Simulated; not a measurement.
**Cu3Au (Auricupride): parallel and opposed starts**

Wanted: the moments of Cu3Au (Auricupride) and the energy of each order that was tried.

Method: PBE; plane-wave spin-polarised DFT, collinear, PAW, self-consistent single point; PAW set soft_1.

This is a report of a sequence of runs, with most program output left out.

**1. The structure**

The structure is cubic, space group Pm-3m (No. 221). The conventional cell has a = 3.740 Å, b = 3.740 Å, c = 3.740 Å, α = 90.00°, β = 90.00°, γ = 90.00°. Cu has 4 Au at 2.64 Å and 8 Cu at 2.64 Å nearest. Nearest to Au lie 12 Cu at 2.64 Å. Farther neighbours are not listed.

**2. Run 1 (ferro +++)**

The first start has every moment pointing the same way.

input.yaml reads:

```yaml
crystal:
  lattice:
    - [3.74, 0.0, 0.0]
    - [0.0, 3.74, 0.0]
    - [0.0, 0.0, 3.74]
  atoms:
    - { symbol: Cu, position: [0.0, 0.5, 0.5], spin: 0.5 }
    - { symbol: Cu, position: [0.5, 0.0, 0.5], spin: 0.5 }
    - { symbol: Cu, position: [0.5, 0.5, 0.0], spin: 0.5 }
    - { symbol: Au, position: [0.0, 0.0, 0.0] }
magnetization:
  spin_polarized: true
kpoints:
  mp_grid: { grid: [8, 8, 8] }
hamiltonian:
  xc: pbe
  pseudopotentials: { kind: paw, paw: { folder: soft_1 } }
scf:
  occupations: { method: fermi_dirac, width: 0.05 }
  lower_state_search: "off"
checkpoint:
  write: ground.run
  compress: false
  write_wavefunctions: false
  write_every: 100000
```

Started as:

```sh
$ dft run input.yaml --threads 4 --pin off --max-ram 8192MiB --backend cpu --events-out ev --progress --plain --runs-dir out
```

Wall time 6.5 s (4 threads of Arm Neoverse N1, shared host); peak memory 0.41 GiB; 25 s of CPU time.

The site moment vanishes on all atoms.

The run ends non-magnetic by the rule used here (no moment over 0.15 μB; the largest is 0.000).

**3. Order 2, typed as antiferro q=(1/2,1/2,1/2) +−+−+−**

Wavevectors q are in fractions of the reciprocal vectors of the first cell as typed.

Now an order with opposed moments, at the same cutoff and smearing.

This order needs a doubled cell of 8 atoms.

input.yaml, the sections that differ from step 2:

```yaml
crystal:
  lattice:
    - [7.48, 0.0, 0.0]
    - [3.74, 3.74, 0.0]
    - [3.74, 0.0, 3.74]
  atoms:
    - { symbol: Cu, position: [0.5, 0.5, 0.5], spin: 0.5 }
    - { symbol: Cu, position: [0.0, 0.5, 0.5], spin: -0.5 }
    - { symbol: Cu, position: [0.0, 0.0, 0.5], spin: 0.5 }
    - { symbol: Cu, position: [0.5, 0.0, 0.5], spin: -0.5 }
    - { symbol: Cu, position: [0.0, 0.5, 0.0], spin: 0.5 }
    - { symbol: Cu, position: [0.5, 0.5, 0.0], spin: -0.5 }
    - { symbol: Au, position: [0.0, 0.0, 0.0] }
    - { symbol: Au, position: [0.5, 0.0, 0.0] }
kpoints:
  mp_grid: { grid: [4, 8, 8] }
# magnetization, hamiltonian, scf, checkpoint: as in step 2
```

Wall time 15 s (4 threads); peak memory 0.77 GiB; 57 s of CPU time.

The site moment vanishes on all atoms.

The run ends non-magnetic by the rule used here (no moment over 0.15 μB; the largest is 0.000).

**4. Order 3, typed as antiferro q=(0,0,1/2) +−+−+−**

The density is converged from the given moments; the state reached depends on that start.

The cell is doubled to 8 atoms to hold this order.

This run holds the same structure in another cell (a 7.480 → 3.740 Å, b 5.289 → 3.740 Å, c 5.289 → 7.480 Å, α 60.0 → 90.0°, β 45.0 → 90.0°, γ 45.0 → 90.0°).

input.yaml, the sections that differ from step 3:

```yaml
crystal:
  lattice:
    - [3.74, 0.0, 0.0]
    - [0.0, 3.74, 0.0]
    - [0.0, 0.0, 7.48]
  atoms:
    - { symbol: Cu, position: [0.0, 0.5, 0.25], spin: 0.5 }
    - { symbol: Cu, position: [0.0, 0.5, 0.75], spin: -0.5 }
    - { symbol: Cu, position: [0.5, 0.0, 0.25], spin: 0.5 }
    - { symbol: Cu, position: [0.5, 0.0, 0.75], spin: -0.5 }
    - { symbol: Cu, position: [0.5, 0.5, 0.0], spin: 0.5 }
    - { symbol: Cu, position: [0.5, 0.5, 0.5], spin: -0.5 }
    - { symbol: Au, position: [0.0, 0.0, 0.0] }
    - { symbol: Au, position: [0.0, 0.0, 0.5] }
kpoints:
  mp_grid: { grid: [8, 8, 4] }
# magnetization, hamiltonian, scf, checkpoint: as in step 3
```

The job ended after 34 s (4 threads; peak memory 0.78 GiB).

The site moment vanishes on all atoms.

The run ends non-magnetic by the rule used here (no moment over 0.15 μB; the largest is 0.000).

**5. Run 4 (antiferro q=(0,0,1/2) +−−++−)**

This order needs a doubled cell of 8 atoms.

input.yaml: that of step 4 with these lines changed.

```diff
@@ -8,4 +8,4 @@
     - { symbol: Cu, position: [0.0, 0.5, 0.75], spin: -0.5 }
-    - { symbol: Cu, position: [0.5, 0.0, 0.25], spin: 0.5 }
-    - { symbol: Cu, position: [0.5, 0.0, 0.75], spin: -0.5 }
+    - { symbol: Cu, position: [0.5, 0.0, 0.25], spin: -0.5 }
+    - { symbol: Cu, position: [0.5, 0.0, 0.75], spin: 0.5 }
     - { symbol: Cu, position: [0.5, 0.5, 0.0], spin: 0.5 }
```

Elapsed: 34 s, on 4 threads; peak memory 0.77 GiB.

The run ends non-magnetic by the rule used here (no moment over 0.15 μB; the largest is 0.000).

**6. What came out**

```
lowest state found        : non-magnetic
starts that kept a moment : 0 of 4
```

None of the 4 starts keeps a moment, so these runs find no magnetism at this level; orders in larger cells may still exist. The runs' energies spread over 0.0012 meV an atom.

To bear in mind: Only free energies at a smearing of 0.05 eV are compared; with states at the Fermi level the differences shift at zero width. Only 1 distinct collinear end states were compared; further patterns, canted and longer-period orders are not in the ranking. The cell is a database entry; whether it is the phase that this substance takes at low temperature was not checked, so the results belong to this structure alone. The program's own search for lower states was off in the run that this rests on.

[Logs and program files are shortened in this print: banners, set-up blocks, solver, clock and traceback lines can be left out without a mark of their own.]

[Logs are printed without paths, hosts, clocks, repeated set-up lines and the standing remarks that a program may print on its own settings, such as how far it seeks lower states.]

[Hosts, paths, dates, database ids (printed as entryN), source tags and the programs' standing remarks are cut or masked in the printed files.]

[Where a cell is said to come from a database of computed structures, the database is the Materials Project.]
